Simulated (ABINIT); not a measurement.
# GaN (P6_3mc): making up for missing bands

Wanted: gap and time of GaN (P6_3mc) with truncated and completed band sums.

Main program and level: ABINIT 10.8.3; PBE and many-body steps on it, plane waves.

The database entry behind the starting cell has ideal inner coordinates that were not refined, so it need not match the best structure at ambient conditions.

**1. The structure**

The structure is hexagonal, space group P6_3mc (No. 186). Conventional cell: a = 3.190 Å, b = 3.190 Å, c = 5.189 Å, α = 90.00°, β = 90.00°, γ = 120.00°. Nearest to Ga lie 4 N at 1.95 Å. Nearest to N lie 4 Ga at 1.95 Å. Farther neighbours and most contacts between anions are not listed.

The cell and positions come from the Crystallography Open Database and are kept as given unless a step says otherwise.

**2. Empty states on the mesh, 3×3×2 mesh, 97 bands**

This step: ABINIT 10.8.3; DFT, PBE, plane waves, norm-conserving pseudopotentials.

The sums over transitions need many empty states on a uniform mesh; this step solves for them.

Input file run.abi:

```
acell 3*1.0 Angstrom
rprim 
  3.190000000016 -0.000000000004 0.000000000000
  -1.595000000005 2.762621038088 0.000000000000
  0.000000000000 0.000000000000 5.189000000000
ntypat 2
znucl 31 7
natom 4
typat 1 1 2 2
xred 
  0.666666666667 0.333333333333 0.000000000000
  0.333333333333 0.666666666667 0.500000000000
  0.666666666667 0.333333333333 0.375000000000
  0.333333333333 0.666666666667 0.875000000000
pp_dirpath "pseudos"
pseudos "Ga.upf, N.upf"
ecut 45
ngkpt 3 3 2
nshiftk 1
shiftk 0 0 0
kptopt 1
chksymbreak 0
iscf -2
irdden 1
istwfk *1
nband 97
nbdbuf 8
tolwfr 1e-09
nstep 60
prtvol 0
indata_prefix "in"
outdata_prefix "out"
tmpdata_prefix "tmp"
```

Command:

```bash
> OMP_NUM_THREADS=1 mpirun -n 6 abinit run.abi > log
```

Numbers of over 12 decimals in the logs are rounded to 6 here.

Output:

```text
.Version 10.8.3 of ABINIT. v10.8.2 released Aug 2026.

 Symmetries : space group P6_3 m c (#186); Bravais hP (primitive hexag.)
[... echo of the input left out ...]
== DATASET  1 ==================================================================
-   mpi_nproc: 6, omp_nthreads: 1 (-1 if OMP is not activated)

--- !DatasetInfo
iteration_state: {dtset: 1, }
dimensions: {natom: 4, nkpt: 6, mband: 97, nsppol: 1, nspinor: 1, nspden: 1, mpw: 4506, }
cutoff_energies: {ecut:  45.0, pawecutdg:  -1.0, }
[...]
2.39491    2.42879    2.44211    2.44211    2.53875    2.53875    2.56499    2.57428
   2.59055    2.59055    2.67955    2.71050    2.71051    2.71588    2.74353    2.74360
   2.78137
 prteigrs : prtvol=0 or 1, do not print more k-points.

== END DATASET(S) ==============================================================
================================================================================

 -outvars: echo values of variables after computation  --------
            nband          97
             nkpt           6
          spgroup         186
 [... the other variables as echoed above ...]

 Calculation completed.
```

The job ended after 12 s (6 MPI ranks of INTEL XEON PLATINUM 8581C at 2.10GHz (Emerald Rapids), shared host; peak memory 0.51 GiB; 74 s of CPU time).

Numbers from this step:

```yaml
gap: 1.919 eV
k_of_the_valence_top: 0, 0, 0
k_of_the_conduction_bottom: 0, 0, 0
least_direct_gap: 1.919 eV
k_points_computed: 6
lowest_point_of_the_top_converged_band_above_the_valence_top: 62.9568 eV
```

On this mesh the gap is 1.919 eV.

The density comes from a self-consistent run that is not shown.

**3. Screening, 3×3×2 mesh, 89 bands, screening to 152.4 eV**

The RPA dielectric matrix is built and inverted for each q.

This step: RPA screening on PBE, plane waves, norm-conserving pseudopotentials.

Changes to run.abi since step 2:

```diff
@@ -22,10 +22,11 @@
 chksymbreak 0
-iscf -2
-irdden 1
 istwfk *1
-nband 97
-nbdbuf 8
-tolwfr 1e-09
-nstep 60
-prtvol 0
+occopt 1
+irdwfk 1
+optdriver 3
+nband 89
+ecuteps 5.6
+inclvkb 2
+awtr 1
+symchi 1
 indata_prefix "in"
```

Command:

```bash
> OMP_NUM_THREADS=1 mpirun -n 8 abinit run.abi > log
```

Output:

```text
.Version 10.8.3 of ABINIT. v10.8.2 released Aug 2026.

 Symmetries : space group P6_3 m c (#186); Bravais hP (primitive hexag.)
[... echo of the input left out ...]
== DATASET  1 ==================================================================
-   mpi_nproc: 8, omp_nthreads: 1 (-1 if OMP is not activated)

--- !DatasetInfo
iteration_state: {dtset: 1, }
dimensions: {natom: 4, nkpt: 6, mband: 89, nsppol: 1, nspinor: 1, nspden: 1, mpw: 4506, }
cutoff_energies: {ecut:  45.0, pawecutdg:  -1.0, }
electrons: {nelect:   5.20000000E+01, charge:   0.00000000E+00, occopt:   1.00000000E+00, tsmear:   1.00000000E-02, }

 SCREENING: Calculation of the susceptibility and dielectric matrices

 Based on a program developped by R.W. Godby, V. Olevano, G. Onida, and L. Reining.
 Incorporated in ABINIT by V. Olevano, G.-M. Rignanese, and M. Torrent.
.Using double precision arithmetic ; gwpc =  8

[... cell and pseudopotentials left out ...]
--------------------------------------------------------------------------------

 ==== K-mesh for the wavefunctions ====
 Number of points in the irreducible wedge :     6
[... list of points left out ...]
 Together with 12 symmetry operations and time-reversal symmetry
 yields    18 points in the full Brillouin Zone.

 ==== Q-mesh for the screening function ====
 Number of points in the irreducible wedge :     6
[... list of points left out ...]
 Together with 12 symmetry operations and time-reversal symmetry
 yields    18 points in the full Brillouin Zone.

 setmesh: FFT mesh size selected  =    24x   24x   40
          total number of points  =        23040

 vcoul_init : cutoff-mode = AUXILIARY_FUNCTION
 q-points for optical limit:   1
     1)      0.000010    0.000020    0.000030

- screening: taking advantage of time-reversal symmetry
- Maximum band index for partially occupied states nbvw = 26
- Remaining bands to be divided among processors   nbcw = 63
- Number of bands treated by each node ~7

 Number of electrons calculated from density =   52.0000; Expected =   52.0000
 average of density, n =  0.168504
 r_s =    1.1231
 omega_plasma =   39.5969 [eV]

 calculating chi0 at frequencies [eV] :
  1    0.000000E+00    0.000000E+00
  2    0.000000E+00    3.959690E+01

--------------------------------------------------------------------------------
  q-point number  1        q = ( 0.000000, 0.000000, 0.000000) [r.l.u.]
--------------------------------------------------------------------------------
[... chi0 elements left out ...]
 For q-point:  0.000010 0.000020 0.000030
  dielectric constant =   9.8535
  dielectric constant without local fields =  10.6271

  Average fulfillment of the sum rule on Im[epsilon] for q-point    1 :     32.93  [%]
[... wings left out ...]
  q-point number  2        q = ( 0.333333, 0.000000, 0.000000) [r.l.u.]
--------------------------------------------------------------------------------
[... chi0 elements left out ...]
  Average fulfillment of the sum rule on Im[epsilon] for q-point    2 :     36.49  [%]

 [... 4 further q-points ...]
```

Run time: 9.7 s. Hardware: 8 MPI ranks; peak memory 1.3 GiB; 76 s of CPU time.

This step gave:

- ε∞ with local fields, on this mesh, along the program's q direction: 9.854
- the same without local fields: 10.63
- plasma frequency: 39.60 eV
- plane waves in the screening matrix: 197

Local fields lower ε∞ by 7 %. On a Γ-centred mesh this coarse the value itself is usually too large, while a short band sum pulls it down.

**4. 89 bands**

The self-energy is evaluated for the states that the input lists, and the levels follow from it, in one-shot runs by the linearised quasiparticle equation.

This step: G0W0 on PBE, plane waves, norm-conserving pseudopotentials.

Changes to run.abi since step 3:

```diff
@@ -25,8 +25,15 @@
 irdwfk 1
-optdriver 3
+optdriver 4
 nband 89
+gwcalctyp 0
+ecutsigx 45
+symsigma 1
+nkptgw 1
+kptgw 
+  0.0000000000 0.0000000000 0.0000000000
+bdgw 
+  25 28
 ecuteps 5.6
-inclvkb 2
-awtr 1
-symchi 1
+irdscr 1
+ppmodel 1
 indata_prefix "in"
```

Output:

```text
.Version 10.8.3 of ABINIT. v10.8.2 released Aug 2026.

 Symmetries : space group P6_3 m c (#186); Bravais hP (primitive hexag.)
[... echo of the input left out ...]
== DATASET  1 ==================================================================
-   mpi_nproc: 8, omp_nthreads: 1 (-1 if OMP is not activated)

--- !DatasetInfo
iteration_state: {dtset: 1, }
dimensions: {natom: 4, nkpt: 6, mband: 89, nsppol: 1, nspinor: 1, nspden: 1, mpw: 4506, }
cutoff_energies: {ecut:  45.0, pawecutdg:  -1.0, }
electrons: {nelect:   5.20000000E+01, charge:   0.00000000E+00, occopt:   1.00000000E+00, tsmear:   1.00000000E-02, }

 SIGMA: Calculation of the GW corrections

 Based on a program developped by R.W. Godby, V. Olevano, G. Onida, and L. Reining.
 Incorporated in ABINIT by V. Olevano, G.-M. Rignanese, and M. Torrent.
.Using double precision arithmetic ; gwpc =  8

[... cell and pseudopotentials left out ...]
--------------------------------------------------------------------------------

 ==== K-mesh for the wavefunctions ====
 Number of points in the irreducible wedge :     6
[... list of points left out ...]
 Together with 12 symmetry operations and time-reversal symmetry
 yields    18 points in the full Brillouin Zone.

 ==== Q-mesh for screening function ====
 Number of points in the irreducible wedge :     6
[... list of points left out ...]
 Together with 12 symmetry operations and time-reversal symmetry
 yields    18 points in the full Brillouin Zone.

 vcoul_init : cutoff-mode = AUXILIARY_FUNCTION
 q-points for optical limit:   1
     1)      0.000010    0.000020    0.000030
 setmesh: FFT mesh size selected  =    32x   32x   60
          total number of points  =        61440

 Number of electrons calculated from density =   52.0000; Expected =   52.0000
 average of density, n =  0.168504
 r_s =    1.1231
 omega_plasma =   39.5969 [eV]

 === KS Band Gaps ===
  >>>> For spin  1
   Minimum direct gap =   1.9190 [eV], located at k-point      :   0.0000  0.0000  0.0000
   Fundamental gap    =   1.9190 [eV], Top of valence bands at :   0.0000  0.0000  0.0000
                                       Bottom of conduction at :   0.0000  0.0000  0.0000
 SIGMA fundamental parameters:
 PLASMON POLE MODEL  1
 number of plane-waves for SigmaX                 4427
 number of plane-waves for SigmaC and W            197
 number of plane-waves for wavefunctions          4427
 number of bands                                    89
 number of independent spin polarizations            1
 number of spinorial components                      1
 number of k-points in IBZ                           6
 number of q-points in IBZ                           6
 number of symmetry operations                      12
 number of k-points in BZ                           18
 number of q-points in BZ                           18
 number of frequencies for dSigma/dE                 9
 frequency step for dSigma/dE [eV]                0.25
 number of omega for Sigma on real axis              0
 max omega for Sigma on real axis  [eV]           0.00
 zcut for avoiding poles [eV]                     0.10

 EPSILON^-1 parameters (SCR file):
 dimension of the eps^-1 matrix on file            197
 dimension of the eps^-1 matrix used               197
 number of plane-waves for wavefunctions          4427
 number of bands                                    89
 number of q-points in IBZ                           6
 number of frequencies                               2
 number of real frequencies                          1
 number of imag frequencies                          1

 matrix elements of self-energy operator (all in [eV])

 Perturbative Calculation

--- !SelfEnergy_ee
iteration_state: {dtset: 1, }
kpoint     : [   0.000,    0.000,    0.000, ]
spin       : 1
KS_gap     :    1.919
QP_gap     :    2.612
Delta_QP_KS:    0.693
data: !SigmaeeData |
     Band     E0 <VxcDFT>   SigX SigC(E0)      Z dSigC/dE  Sig(E)    E-E0       E
       25   6.903 -19.100 -22.606   3.605   0.796  -0.257 -19.021   0.079   6.981
       26   6.903 -19.100 -22.606   3.605   0.796  -0.257 -19.021   0.079   6.981
       27   8.822 -14.182  -9.590  -3.652   0.821  -0.219 -13.410   0.772   9.593
       28  11.172 -13.937  -8.620  -4.202   0.830  -0.205 -13.011   0.926  12.098

== END DATASET(S) ==============================================================
================================================================================

 -outvars: echo values of variables after computation  --------
           etotal      0.0000000000E+00
            nband          89
             nkpt           6
          spgroup         186
 [... the other variables as echoed above ...]

 Calculation completed.
```

Wall time 3 s (8 MPI ranks); peak memory 0.14 GiB.

Numbers from this step:

| Item | Value |
| --- | --- |
| G0W0 gap on the points computed | 2.612 eV |
| starting gap on the mesh | 1.919 eV |
| k of the valence top | 0, 0, 0 |
| k of the conduction bottom | 0, 0, 0 |
| Z at the valence top | 0.796 |
| Z at the conduction bottom | 0.821 |
| least direct G0W0 gap on the computed points | 2.612 eV |

The gap on the mesh goes from 1.92 eV to 2.61 eV, a correction of +0.69 eV.

**5. Screening, 3×3×2 mesh, 34 bands, screening to 152.4 eV**

This step: RPA screening on PBE, plane waves, norm-conserving pseudopotentials.

Changes to run.abi since step 4:

```diff
@@ -25,15 +25,8 @@
 irdwfk 1
-optdriver 4
-nband 89
-gwcalctyp 0
-ecutsigx 45
-symsigma 1
-nkptgw 1
-kptgw 
-  0.0000000000 0.0000000000 0.0000000000
-bdgw 
-  25 28
+optdriver 3
+nband 34
 ecuteps 5.6
-irdscr 1
-ppmodel 1
+inclvkb 2
+awtr 1
+symchi 1
 indata_prefix "in"
```

Output:

```text
.Version 10.8.3 of ABINIT. v10.8.2 released Aug 2026.

 Symmetries : space group P6_3 m c (#186); Bravais hP (primitive hexag.)
[... echo of the input left out ...]
== DATASET  1 ==================================================================
-   mpi_nproc: 8, omp_nthreads: 1 (-1 if OMP is not activated)

--- !DatasetInfo
iteration_state: {dtset: 1, }
dimensions: {natom: 4, nkpt: 6, mband: 34, nsppol: 1, nspinor: 1, nspden: 1, mpw: 4506, }
cutoff_energies: {ecut:  45.0, pawecutdg:  -1.0, }
electrons: {nelect:   5.20000000E+01, charge:   0.00000000E+00, occopt:   1.00000000E+00, tsmear:   1.00000000E-02, }

 SCREENING: Calculation of the susceptibility and dielectric matrices

 Based on a program developped by R.W. Godby, V. Olevano, G. Onida, and L. Reining.
 Incorporated in ABINIT by V. Olevano, G.-M. Rignanese, and M. Torrent.
.Using double precision arithmetic ; gwpc =  8

[... cell and pseudopotentials left out ...]
--------------------------------------------------------------------------------

 ==== K-mesh for the wavefunctions ====
 Number of points in the irreducible wedge :     6
[... list of points left out ...]
 Together with 12 symmetry operations and time-reversal symmetry
 yields    18 points in the full Brillouin Zone.

 ==== Q-mesh for the screening function ====
 Number of points in the irreducible wedge :     6
[... list of points left out ...]
 Together with 12 symmetry operations and time-reversal symmetry
 yields    18 points in the full Brillouin Zone.

 setmesh: FFT mesh size selected  =    24x   24x   40
          total number of points  =        23040

 vcoul_init : cutoff-mode = AUXILIARY_FUNCTION
 q-points for optical limit:   1
     1)      0.000010    0.000020    0.000030

- screening: taking advantage of time-reversal symmetry
- Maximum band index for partially occupied states nbvw = 26
- Remaining bands to be divided among processors   nbcw = 8
- Number of bands treated by each node ~1

 Number of electrons calculated from density =   52.0000; Expected =   52.0000
 average of density, n =  0.168504
 r_s =    1.1231
 omega_plasma =   39.5969 [eV]

 calculating chi0 at frequencies [eV] :
  1    0.000000E+00    0.000000E+00
  2    0.000000E+00    3.959690E+01

--------------------------------------------------------------------------------
  q-point number  1        q = ( 0.000000, 0.000000, 0.000000) [r.l.u.]
--------------------------------------------------------------------------------
[... chi0 elements left out ...]
 For q-point:  0.000010 0.000020 0.000030
  dielectric constant =   9.5723
  dielectric constant without local fields =  10.3617

  Average fulfillment of the sum rule on Im[epsilon] for q-point    1 :      8.39  [%]
[... wings left out ...]
  q-point number  2        q = ( 0.333333, 0.000000, 0.000000) [r.l.u.]
--------------------------------------------------------------------------------
[... chi0 elements left out ...]
  Average fulfillment of the sum rule on Im[epsilon] for q-point    2 :     11.95  [%]

 [... 4 further q-points ...]
```

The job ended after 3.4 s (8 MPI ranks; peak memory 1.2 GiB).

Numbers from this step:

```yaml
eps_infinity_with_local_fields_on_this_mesh_along_the_program_s_q_direction: 9.572
the_same_without_local_fields: 10.36
plasma_frequency: 39.60 eV
plane_waves_in_the_screening_matrix: 197
```

**6. 34 bands**

This step: G0W0 on PBE, plane waves, norm-conserving pseudopotentials.

Changes to run.abi since step 5:

```diff
@@ -25,8 +25,15 @@
 irdwfk 1
-optdriver 3
+optdriver 4
 nband 34
+gwcalctyp 0
+ecutsigx 45
+symsigma 1
+nkptgw 1
+kptgw 
+  0.0000000000 0.0000000000 0.0000000000
+bdgw 
+  25 28
 ecuteps 5.6
-inclvkb 2
-awtr 1
-symchi 1
+irdscr 1
+ppmodel 1
 indata_prefix "in"
```

Output:

```text
.Version 10.8.3 of ABINIT. v10.8.2 released Aug 2026.

 Symmetries : space group P6_3 m c (#186); Bravais hP (primitive hexag.)
[... echo of the input left out ...]
== DATASET  1 ==================================================================
-   mpi_nproc: 8, omp_nthreads: 1 (-1 if OMP is not activated)

--- !DatasetInfo
iteration_state: {dtset: 1, }
dimensions: {natom: 4, nkpt: 6, mband: 34, nsppol: 1, nspinor: 1, nspden: 1, mpw: 4506, }
cutoff_energies: {ecut:  45.0, pawecutdg:  -1.0, }
electrons: {nelect:   5.20000000E+01, charge:   0.00000000E+00, occopt:   1.00000000E+00, tsmear:   1.00000000E-02, }

 SIGMA: Calculation of the GW corrections

 Based on a program developped by R.W. Godby, V. Olevano, G. Onida, and L. Reining.
 Incorporated in ABINIT by V. Olevano, G.-M. Rignanese, and M. Torrent.
.Using double precision arithmetic ; gwpc =  8

[... cell and pseudopotentials left out ...]
--------------------------------------------------------------------------------

 ==== K-mesh for the wavefunctions ====
 Number of points in the irreducible wedge :     6
[... list of points left out ...]
 Together with 12 symmetry operations and time-reversal symmetry
 yields    18 points in the full Brillouin Zone.

 ==== Q-mesh for screening function ====
 Number of points in the irreducible wedge :     6
[... list of points left out ...]
 Together with 12 symmetry operations and time-reversal symmetry
 yields    18 points in the full Brillouin Zone.

 vcoul_init : cutoff-mode = AUXILIARY_FUNCTION
 q-points for optical limit:   1
     1)      0.000010    0.000020    0.000030
 setmesh: FFT mesh size selected  =    32x   32x   60
          total number of points  =        61440

 Number of electrons calculated from density =   52.0000; Expected =   52.0000
[...]
number of k-points in IBZ                           6
 number of q-points in IBZ                           6
 number of symmetry operations                      12
 number of k-points in BZ                           18
 number of q-points in BZ                           18
 number of frequencies for dSigma/dE                 9
 frequency step for dSigma/dE [eV]                0.25
 number of omega for Sigma on real axis              0
 max omega for Sigma on real axis  [eV]           0.00
 zcut for avoiding poles [eV]                     0.10

 EPSILON^-1 parameters (SCR file):
 dimension of the eps^-1 matrix on file            197
 dimension of the eps^-1 matrix used               197
 number of plane-waves for wavefunctions          4427
 number of bands                                    34
 number of q-points in IBZ                           6
 number of frequencies                               2
 number of real frequencies                          1
 number of imag frequencies                          1

 matrix elements of self-energy operator (all in [eV])

 Perturbative Calculation

--- !SelfEnergy_ee
iteration_state: {dtset: 1, }
kpoint     : [   0.000,    0.000,    0.000, ]
spin       : 1
KS_gap     :    1.919
QP_gap     :    2.977
Delta_QP_KS:    1.058
data: !SigmaeeData |
     Band     E0 <VxcDFT>   SigX SigC(E0)      Z dSigC/dE  Sig(E)    E-E0       E
       25   6.903 -19.100 -22.606   4.367   0.786  -0.273 -18.423   0.676   7.579
       26   6.903 -19.100 -22.606   4.367   0.786  -0.273 -18.423   0.676   7.579
       27   8.822 -14.182  -9.590  -2.468   0.817  -0.224 -12.447   1.735  10.556
       28  11.172 -13.937  -8.620  -2.757   0.832  -0.202 -11.806   2.131  13.303

== END DATASET(S) ==============================================================
================================================================================

 -outvars: echo values of variables after computation  --------
           etotal      0.0000000000E+00
            nband          34
             nkpt           6
          spgroup         186
 [... the other variables as echoed above ...]

 Calculation completed.
```

Elapsed: 2.6 s, on 8 MPI ranks; peak memory 0.14 GiB; 19 s of CPU time.

This step gave:

```yaml
g0w0_gap_on_the_points_computed: 2.977 eV
starting_gap_on_the_mesh: 1.919 eV
k_of_the_valence_top: 0, 0, 0
k_of_the_conduction_bottom: 0, 0, 0
z_at_the_valence_top: 0.786
z_at_the_conduction_bottom: 0.817
least_direct_g0w0_gap_on_the_computed_points: 2.977 eV
```

Against G0W0 in ABINIT (3×3×2 mesh, 89 bands, screening to 152.4 eV, Godby-Needs plasmon pole), the gap moves by +0.365 eV.

(Continued in part 2 of 2.)

[Paths, hosts, dates, memory and timing lines, banners, echoed tables and standing remarks are left out of the program output.]

[Logs are printed without paths, hosts, clocks, repeated set-up lines and the standing remarks that a program may print on its own settings, such as how far it seeks lower states.]

[Runs of the session that timed out or met a known fault of the program may be left out.]

[Hosts, paths, dates, database ids (printed as entryN), source tags and the programs' standing remarks are cut or masked in the printed files.]

[G0W0 gaps are taken among the corrected bands and points alone; a level outside them can change the order at an edge.]

[Where the unnamed code stands beside ABINIT at settings called matched, ABINIT's density can come from a denser mesh and the files from another edition; pairs whose starting gaps differed by over 0.03 eV were left out, so agreement reads better than it is.]
